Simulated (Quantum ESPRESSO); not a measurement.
# Li2O (Fm-3m): from the cell to the phonon bands, part 3 of 6

How does Li2O (Fm-3m) vibrate, and is this structure a minimum?

Quantum ESPRESSO 7.5; DFT PBE, scalar-relativistic, plane waves, PseudoDojo norm-conserving pseudopotentials.

So far, highest frequency (cm⁻¹): step 7 (interpolated phonon bands) 716.

## 9. Modes with the sum rule

A rigid shift of the crystal must cost nothing, but grids and finite bases break this; the acoustic sum rule is imposed before the matrix is diagonalised again. With Born charges the intensities follow, and the static dielectric tensor.

Contents of dynmat.in:

```
 &input
    fildyn='x.dyn1',
    asr='simple',
    fileig='dynmat.eig',
    lperm=.true.,
 /
```

Launch:

```
dynmat.x -in dynmat.in > dynmat.out
```

Log:

```text
[banner, memory and clock lines left out]
Program DYNMAT v.7.5

     Reading Dynamical Matrix from file x.dyn1
     ...Force constants read
     ...epsilon and Z* read
     A direction for q was not specified:TO-LO splitting will be absent

     Polarizability (A^3 units)
     multiply by 0.611863 for Clausius-Mossotti correction
         3.739405   -0.000000   -0.000000
        -0.000000    3.739405   -0.000000
         0.000000   -0.000000    3.739405

     IR activities are in (D/A)^2/amu units

# mode   [cm-1]    [THz]      IR
    1     -0.00   -0.0000    0.0000
    2     -0.00   -0.0000    0.0000
    3      0.00    0.0000    0.0000
    4    425.79   12.7648   10.1932
    5    425.79   12.7648   10.1932
    6    425.79   12.7648   10.1932
    7    521.78   15.6425    0.0000
    8    521.78   15.6425    0.0000
    9    521.78   15.6425    0.0000

Electronic dielectric permittivity tensor (relative, adimensional)
         2.903055   -0.000000   -0.000000
        -0.000000    2.903055   -0.000000
         0.000000   -0.000000    2.903055

 ... with zone-center polar mode contributions
         7.759481    0.000000    0.000000
         0.000000    7.759481    0.000000
         0.000000    0.000000    7.759481

[end of the log left out, with the tail of the file of modes that dynmat.x writes under the same name]
```

The job ended after 0.45 s (1 thread of Arm Neoverse V1, shared host).

This step gave:

```
highest optical zone-centre mode (no LO-TO term) : 521.8 cm⁻¹
mean static dielectric constant                  : 7.760
```

Unit eigenvectors of the mass-weighted matrix after the sum rule; no LO-TO term. The modes at Γ (shares of kinetic energy by element, %):

```tsv
mode	frequency (cm⁻¹)	symmetry	Li %	O %
1	0.0	acoustic	46	54
2	0.0	acoustic	46	54
3	0.0	acoustic	46	54
4	425.8	T1u	54	46
5	425.8	T1u	54	46
6	425.8	T1u	54	46
7	521.8	T2g	100	0
8	521.8	T2g	100	0
9	521.8	T2g	100	0
```

Displacements in mode 5 (425.8 cm⁻¹), the largest set to 1:
```
Li1 -0.21 -0.13 -1.00
Li2 -0.21 -0.13 -1.00
O3   0.18  0.11  0.87
```

Displacements in mode 7 (521.8 cm⁻¹), the largest set to 1:
```
Li1  0.00  0.00  1.00
Li2  0.00  0.00 -1.00
O3   0.00  0.00  0.00
```

Degenerate modes summed, no LO-TO term. Infrared lines, with heights relative to the strongest:

```tsv
position (cm⁻¹)	lines merged	label	IR intensity, relative
426	3	T1u	100
522	3	T2g	0.0
```

Static dielectric tensor (ions relaxed, fixed cell):

```
7.76 0.00 0.00
0.00 7.76 0.00
0.00 0.00 7.76
```

The rule moves no optical mode by more than 0.2 cm⁻¹.

## 10. Check by a frozen phonon

The atoms are moved along one mode, by 0.015 Å at most in any Cartesian component, and the restoring forces give its frequency without the response code: a check of the response kernel of this functional.

Contents of frozen.in:

```
 &control
    calculation='scf',
    prefix='x',
    outdir='./tmp',
    pseudo_dir='./pseudo',
    tprnfor=.true.,
 /
 &system
    ibrav=0,
    nat=3,
    ntyp=2,
    ecutwfc=92.0,
    occupations='fixed',
    nbnd=8,
 /
 &electrons
    conv_thr=1.0d-11,
    mixing_beta=0.7,
    electron_maxstep=100,
 /
ATOMIC_SPECIES
 Li      6.9400  Li.upf
 O      15.9990  O.upf
CELL_PARAMETERS angstrom
    -2.311232852    0.000000000    2.311232852
     0.000000000    2.311232852    2.311232852
    -2.311232852    2.311232852    0.000000000
ATOMIC_POSITIONS crystal
 Li     0.746754979   0.753245021   0.753245021
 Li     0.253245021   0.246754979   0.246754979
 O      0.000000000   0.000000000   0.000000000
K_POINTS automatic
 8 8 8 0 0 0
```

Launch:

```
OMP_NUM_THREADS=1 mpirun -n 4 pw.x -nk 4 -in frozen.in > frozen.out
```

Log:

```text
[banners, grids, parts of the stress and lines that vanish by symmetry left out]
[banner, memory and clock lines left out]
Program PWSCF v.7.5

     Message from routine setup:
     using ibrav=0 with symmetry is DISCOURAGED, use correct ibrav instead

     G-vector sticks info

     bravais-lattice index     =            0
     lattice parameter (alat)  =       6.1767  a.u.
     unit-cell volume          =     166.6317 (a.u.)^3
     number of atoms/cell      =            3
     number of atomic types    =            2
     number of electrons       =        12.00
     number of Kohn-Sham states=            8
     kinetic-energy cutoff     =      92.0000  Ry
     charge density cutoff     =     368.0000  Ry
     scf convergence threshold =      1.0E-11
     mixing beta               =       0.7000
     number of iterations used =            8  plain     mixing
     Exchange-correlation= PBE
                           (   1   4   3   4   0   0   0)

     celldm(1)=   6.176715  celldm(2)=   0.000000  celldm(3)=   0.000000
     celldm(4)=   0.000000  celldm(5)=   0.000000  celldm(6)=   0.000000

     crystal axes: (cart. coord. in units of alat)
               a(1) = (  -0.707107   0.000000   0.707107 )
               a(2) = (   0.000000   0.707107   0.707107 )
               a(3) = (  -0.707107   0.707107   0.000000 )

     reciprocal axes: (cart. coord. in units 2 pi/alat)
               b(1) = ( -0.707107 -0.707107  0.707107 )
               b(2) = (  0.707107  0.707107  0.707107 )
               b(3) = ( -0.707107  0.707107 -0.707107 )

     PseudoPot. # 1 for Li read from file:
     ./pseudo/Li.upf
     Pseudo is Norm-conserving, Zval =  3.0
     Using radial grid of 1944 points,  4 beta functions with:
                l(1) =   0
                l(2) =   0
                l(3) =   1
                l(4) =   1

     PseudoPot. # 2 for O  read from file:
     ./pseudo/O.upf
     Pseudo is Norm-conserving + core correction, Zval =  6.0
     Using radial grid of  936 points,  5 beta functions with:
                l(1) =   0
                l(2) =   0
                l(3) =   1
                l(4) =   1
                l(5) =   2

     atomic species   valence    mass     pseudopotential
     Li                3.00     6.94000     Li( 1.00)
     O                 6.00    15.99900     O ( 1.00)

      8 Sym. Ops., with inversion, found

   Cartesian axes

     site n.     atom                  positions (alat units)
         1        Li     tau(   1) = (  -1.0606602   1.0652493   1.0606602  )
         2        Li     tau(   2) = (  -0.3535534   0.3489642   0.3535534  )
         3        O      tau(   3) = (   0.0000000   0.0000000   0.0000000  )

     number of k points=    95
                       cart. coord. in units 2pi/alat
        k(    1) = (   0.0000000   0.0000000   0.0000000), wk =   0.0039062
        k(    2) = (  -0.0883883   0.0883883  -0.0883883), wk =   0.0156250
        k(    3) = (  -0.1767767   0.1767767  -0.1767767), wk =   0.0156250
        [... further k-points left out ...]

     Dense  grid:    19795 G-vectors     FFT dimensions: (  40,  40,  40)

     Initial potential from superposition of free atoms

     starting charge      11.9909, renormalised to      12.0000
     Starting wfcs are    8 randomized atomic wfcs

     per-process dynamical memory:    23.7 Mb

     Self-consistent Calculation

     iteration #  1     ecut=    92.00 Ry     beta= 0.70
     Davidson diagonalization with overlap
     ethr =  1.00E-02,  avg # of iterations =  4.4

     total energy              =     -61.92928218 Ry
     estimated scf accuracy    <       0.45989169 Ry

     iteration #  2     ecut=    92.00 Ry     beta= 0.70
     Davidson diagonalization with overlap
     ethr =  3.83E-03,  avg # of iterations =  2.0

     total energy              =     -62.02851017 Ry
     estimated scf accuracy    <       0.60767155 Ry

     iteration #  3     ecut=    92.00 Ry     beta= 0.70
     Davidson diagonalization with overlap
     ethr =  3.83E-03,  avg # of iterations =  2.1

     total energy              =     -62.13846465 Ry
     estimated scf accuracy    <       0.00264662 Ry

     iteration #  4     ecut=    92.00 Ry     beta= 0.70
     Davidson diagonalization with overlap
     ethr =  2.21E-05,  avg # of iterations =  4.0

     total energy              =     -62.13872923 Ry
     estimated scf accuracy    <       0.00154023 Ry

     iteration #  5     ecut=    92.00 Ry     beta= 0.70
     Davidson diagonalization with overlap
     ethr =  1.28E-05,  avg # of iterations =  2.0

     total energy              =     -62.13895912 Ry
     estimated scf accuracy    <       0.00001108 Ry

     iteration #  6     ecut=    92.00 Ry     beta= 0.70
     Davidson diagonalization with overlap
     ethr =  9.23E-08,  avg # of iterations =  3.4

     total energy              =     -62.13896359 Ry
     estimated scf accuracy    <       0.00000622 Ry

     iteration #  7     ecut=    92.00 Ry     beta= 0.70
     Davidson diagonalization with overlap
     ethr =  5.19E-08,  avg # of iterations =  1.8

     total energy              =     -62.13896411 Ry
     estimated scf accuracy    <       0.00000030 Ry

     iteration #  8     ecut=    92.00 Ry     beta= 0.70
     Davidson diagonalization with overlap
     ethr =  2.48E-09,  avg # of iterations =  2.1

     total energy              =     -62.13896422 Ry
     estimated scf accuracy    <       0.00000003 Ry

     iteration #  9     ecut=    92.00 Ry     beta= 0.70
     Davidson diagonalization with overlap
     ethr =  2.22E-10,  avg # of iterations =  1.0

     total energy              =     -62.13896421 Ry
     estimated scf accuracy    <       0.00000001 Ry

     iteration # 10     ecut=    92.00 Ry     beta= 0.70
     Davidson diagonalization with overlap
     ethr =  8.94E-11,  avg # of iterations =  2.0

     End of self-consistent calculation

          k = 0.0000 0.0000 0.0000 (  2445 PWs)   bands (ev):

   -40.1629 -39.8350 -12.6002   2.7587   2.7880   2.8155   8.0531  14.7378

          k =-0.0884 0.0884-0.0884 (  2508 PWs)   bands (ev):

   -40.1485 -39.8457 -12.5698   2.2921   2.6872   2.7273   8.4746  14.7527

     [... levels at further k-points left out ...]

     highest occupied, lowest unoccupied level (ev):     2.8155    7.7896

!    total energy              =     -62.13896421 Ry
     estimated scf accuracy    <          6.5E-12 Ry

     The total energy is the sum of the following terms:
     one-electron contribution =     -24.64169672 Ry
     hartree contribution      =      15.04884368 Ry
     xc contribution           =     -15.34894985 Ry
     ewald contribution        =     -37.19716132 Ry

     convergence has been achieved in  10 iterations

     Forces acting on atoms (cartesian axes, Ry/au):

     atom    1 type  1   force =    -0.00000000   -0.00405490   -0.00000000
     atom    2 type  1   force =    -0.00000000    0.00405490   -0.00000000
     atom    3 type  2   force =     0.00000000    0.00000000    0.00000000

     Total force =     0.005734     Total SCF correction =     0.000000

     XML data file, charge density, pseudopotentials, collected wavefunctions
```

Run time: 9 s. Hardware: 4 MPI ranks; 36 s of CPU time.

Read from the output:

- gap on the k-mesh: 4.974 eV
- frequency from the forces: 521.9 cm⁻¹
- frequency from linear response: 521.8 cm⁻¹

The forces give 521.9 cm⁻¹ against 521.8 cm⁻¹ from linear response after the sum rule.

## 11. A frozen mode

The atoms are moved along one mode, by 0.015 Å at most in any Cartesian component, and the restoring forces give its frequency without the response code: a check of the response kernel of this functional.

Changes to frozen.in since step 10:

```diff
@@ -28,5 +28,5 @@
 ATOMIC_POSITIONS crystal
- Li     0.746754979   0.753245021   0.753245021
- Li     0.253245021   0.246754979   0.246754979
- O      0.000000000   0.000000000   0.000000000
+ Li     0.754170342   0.746843287   0.746666670
+ Li     0.254170342   0.246843287   0.246666670
+ O     -0.003617820   0.002738653   0.002892065
 K_POINTS automatic
```

Log:

```text
[banner, memory and clock lines left out]
Program PWSCF v.7.5

     G-vector sticks info

     bravais-lattice index     =            0
     lattice parameter (alat)  =       6.1767  a.u.
     unit-cell volume          =     166.6317 (a.u.)^3
     number of atoms/cell      =            3
     number of atomic types    =            2
     number of electrons       =        12.00
     number of Kohn-Sham states=            8
     kinetic-energy cutoff     =      92.0000  Ry
     charge density cutoff     =     368.0000  Ry
     scf convergence threshold =      1.0E-11
     mixing beta               =       0.7000
     number of iterations used =            8  plain     mixing
     Exchange-correlation= PBE
                           (   1   4   3   4   0   0   0)

     celldm(1)=   6.176715  celldm(2)=   0.000000  celldm(3)=   0.000000
     celldm(4)=   0.000000  celldm(5)=   0.000000  celldm(6)=   0.000000

     crystal axes: (cart. coord. in units of alat)
               a(1) = (  -0.707107   0.000000   0.707107 )
               a(2) = (   0.000000   0.707107   0.707107 )
               a(3) = (  -0.707107   0.707107   0.000000 )

     reciprocal axes: (cart. coord. in units 2 pi/alat)
               b(1) = ( -0.707107 -0.707107  0.707107 )
               b(2) = (  0.707107  0.707107  0.707107 )
               b(3) = ( -0.707107  0.707107 -0.707107 )

     PseudoPot. # 1 for Li read from file:
     ./pseudo/Li.upf
     Pseudo is Norm-conserving, Zval =  3.0
     Using radial grid of 1944 points,  4 beta functions with:
                l(1) =   0
                l(2) =   0
                l(3) =   1
                l(4) =   1

     PseudoPot. # 2 for O  read from file:
     ./pseudo/O.upf
     Pseudo is Norm-conserving + core correction, Zval =  6.0
     Using radial grid of  936 points,  5 beta functions with:
                l(1) =   0
                l(2) =   0
                l(3) =   1
                l(4) =   1
                l(5) =   2

     atomic species   valence    mass     pseudopotential
     Li                3.00     6.94000     Li( 1.00)
     O                 6.00    15.99900     O ( 1.00)

     No symmetry found

   Cartesian axes

     site n.     atom                  positions (alat units)
         1        Li     tau(   1) = (  -1.0612520   1.0560710   1.0613769  )
         2        Li     tau(   2) = (  -0.3541452   0.3489642   0.3542701  )
         3        O      tau(   3) = (   0.0005132   0.0039815  -0.0006217  )

     number of k points=   260

     Number of k-points >= 100: set verbosity='high' to print them.

     Dense  grid:    19795 G-vectors     FFT dimensions: (  40,  40,  40)

     Initial potential from superposition of free atoms

     starting charge      11.9909, renormalised to      12.0000
     Starting wfcs are    8 randomized atomic wfcs

     per-process dynamical memory:    35.3 Mb

     Self-consistent Calculation

     iteration #  1     ecut=    92.00 Ry     beta= 0.70
     Davidson diagonalization with overlap
     ethr =  1.00E-02,  avg # of iterations =  4.5

     total energy              =     -61.92920824 Ry
     estimated scf accuracy    <       0.46005897 Ry

     iteration #  2     ecut=    92.00 Ry     beta= 0.70
     Davidson diagonalization with overlap
     ethr =  3.83E-03,  avg # of iterations =  2.0

     total energy              =     -62.02855955 Ry
     estimated scf accuracy    <       0.60739083 Ry

     iteration #  3     ecut=    92.00 Ry     beta= 0.70
     Davidson diagonalization with overlap
     ethr =  3.83E-03,  avg # of iterations =  2.0

     total energy              =     -62.13842969 Ry
     estimated scf accuracy    <       0.00264493 Ry

     iteration #  4     ecut=    92.00 Ry     beta= 0.70
     Davidson diagonalization with overlap
     ethr =  2.20E-05,  avg # of iterations =  3.9

     total energy              =     -62.13869938 Ry
     estimated scf accuracy    <       0.00156508 Ry

     iteration #  5     ecut=    92.00 Ry     beta= 0.70
     Davidson diagonalization with overlap
     ethr =  1.30E-05,  avg # of iterations =  2.1

     total energy              =     -62.13892407 Ry
     estimated scf accuracy    <       0.00001286 Ry

     iteration #  6     ecut=    92.00 Ry     beta= 0.70
     Davidson diagonalization with overlap
     ethr =  1.07E-07,  avg # of iterations =  3.2

     total energy              =     -62.13892959 Ry
     estimated scf accuracy    <       0.00000722 Ry

     iteration #  7     ecut=    92.00 Ry     beta= 0.70
     Davidson diagonalization with overlap
     ethr =  6.01E-08,  avg # of iterations =  1.9

     total energy              =     -62.13893025 Ry
     estimated scf accuracy    <       0.00000031 Ry

     iteration #  8     ecut=    92.00 Ry     beta= 0.70
     Davidson diagonalization with overlap
     ethr =  2.58E-09,  avg # of iterations =  2.0

     total energy              =     -62.13893036 Ry
     estimated scf accuracy    <       0.00000003 Ry

     iteration #  9     ecut=    92.00 Ry     beta= 0.70
     Davidson diagonalization with overlap
     ethr =  2.71E-10,  avg # of iterations =  1.0

     total energy              =     -62.13893035 Ry
     estimated scf accuracy    <       0.00000001 Ry

     iteration # 10     ecut=    92.00 Ry     beta= 0.70
     Davidson diagonalization with overlap
     ethr =  8.93E-11,  avg # of iterations =  2.0

     total energy              =     -62.13893036 Ry
     estimated scf accuracy    <          2.2E-10 Ry

     iteration # 11     ecut=    92.00 Ry     beta= 0.70
     Davidson diagonalization with overlap
     ethr =  1.82E-12,  avg # of iterations =  1.1

     total energy              =     -62.13893036 Ry
     estimated scf accuracy    <          3.0E-11 Ry

     iteration # 12     ecut=    92.00 Ry     beta= 0.70
     Davidson diagonalization with overlap
     ethr =  2.49E-13,  avg # of iterations =  2.0

     End of self-consistent calculation

     Number of k-points >= 100: set verbosity='high' to print the bands.

     highest occupied, lowest unoccupied level (ev):     2.7885    7.7887

!    total energy              =     -62.13893036 Ry
     estimated scf accuracy    <          2.9E-13 Ry

     The total energy is the sum of the following terms:
     one-electron contribution =     -24.64416541 Ry
     hartree contribution      =      15.05032289 Ry
     xc contribution           =     -15.34911116 Ry
     ewald contribution        =     -37.19597668 Ry

     convergence has been achieved in  12 iterations

     Forces acting on atoms (cartesian axes, Ry/au):

     atom    1 type  1   force =     0.00030313    0.00269349   -0.00038502
     atom    2 type  1   force =     0.00039594    0.00270548   -0.00046165
     atom    3 type  2   force =    -0.00069906   -0.00539896    0.00084667

     Total force =     0.006748     Total SCF correction =     0.000000

     XML data file, charge density, pseudopotentials, collected wavefunctions
```

Wall time 26 s (4 MPI ranks).

This step gave:

| Quantity | Value |
| --- | --- |
| gap on the k-mesh | 5.000 eV |
| frequency from the forces | 425.8 cm⁻¹ |
| frequency from linear response | 425.8 cm⁻¹ |

The forces give 425.8 cm⁻¹ against 425.8 cm⁻¹ from linear response after the sum rule.

## 12. Sum rules set otherwise: a sum rule for molecules or wires on a crystal

This rule also removes rotations, which suits molecules and not a crystal; it is tried to see the harm.

Contents of dynmat.in:

```
 &input
    fildyn='x.dyn1',
    asr='zero-dim',
    fileig='dynmat.eig',
    lperm=.true.,
 /
```

Launch:

```
dynmat.x -in dynmat.in > dynmat.out
```

Log:

```text
[banner, memory and clock lines left out]
Program DYNMAT v.7.5

     Reading Dynamical Matrix from file x.dyn1
     ...Force constants read
     ...epsilon and Z* read
     Acoustic Sum Rule: || Z*(ASR) - Z*(orig)|| =    2.372583E+00
     Acoustic Sum Rule: ||dyn(ASR) - dyn(orig)||=    2.105643E-01
     A direction for q was not specified:TO-LO splitting will be absent

     Polarizability (A^3 units)
     multiply by 0.611863 for Clausius-Mossotti correction
         3.739405   -0.000000   -0.000000
        -0.000000    3.739405   -0.000000
         0.000000   -0.000000    3.739405

     IR activities are in (D/A)^2/amu units

# mode   [cm-1]    [THz]      IR
    1     -0.00   -0.0000    0.0000
    2     -0.00   -0.0000    0.0000
    3     -0.00   -0.0000    0.0000
    4     -0.00   -0.0000    0.0000
    5      0.00    0.0000    0.0000
    6    425.91   12.7686   10.1932
    7    484.79   14.5336    5.8822
    8    484.79   14.5336    5.8822
    9    521.65   15.6386    0.0000

Electronic dielectric permittivity tensor (relative, adimensional)
         2.903055   -0.000000   -0.000000
        -0.000000    2.903055   -0.000000
         0.000000   -0.000000    2.903055

 ... with zone-center polar mode contributions
         5.962140   -0.897230   -0.897230
        -0.897230    5.962140    0.897230
        -0.897230    0.897230    5.962140

[end of the log left out, with the tail of the file of modes that dynmat.x writes under the same name]
```

It took 0.45 s on 1 thread.

The run ended normally, but on settings that are not sound.

The fault: a sum rule for molecules or wires on a crystal; 2 optical modes are projected out to zero frequency, as if they were rotations, and the static dielectric tensor is spoilt.

For a crystal the rule has to be 'simple' or 'crystal'.

Zone-centre frequencies as printed; negative means imaginary. Modes:

```tsv
mode	frequency (cm⁻¹)
1	0
2	0
3	0
4	0
5	0
6	425.9
7	484.8
8	484.8
9	521.6
```

(Part 3 of 6 ends here.)

[Host names and launcher messages were left out of these logs when they were recorded.]

[Logs are printed without paths, hosts, clocks, repeated set-up lines and the standing remarks that a program may print on its own settings, such as how far it seeks lower states.]

[Hosts, paths, dates, database ids (printed as entryN), source tags and the programs' standing remarks are cut or masked in the printed files.]
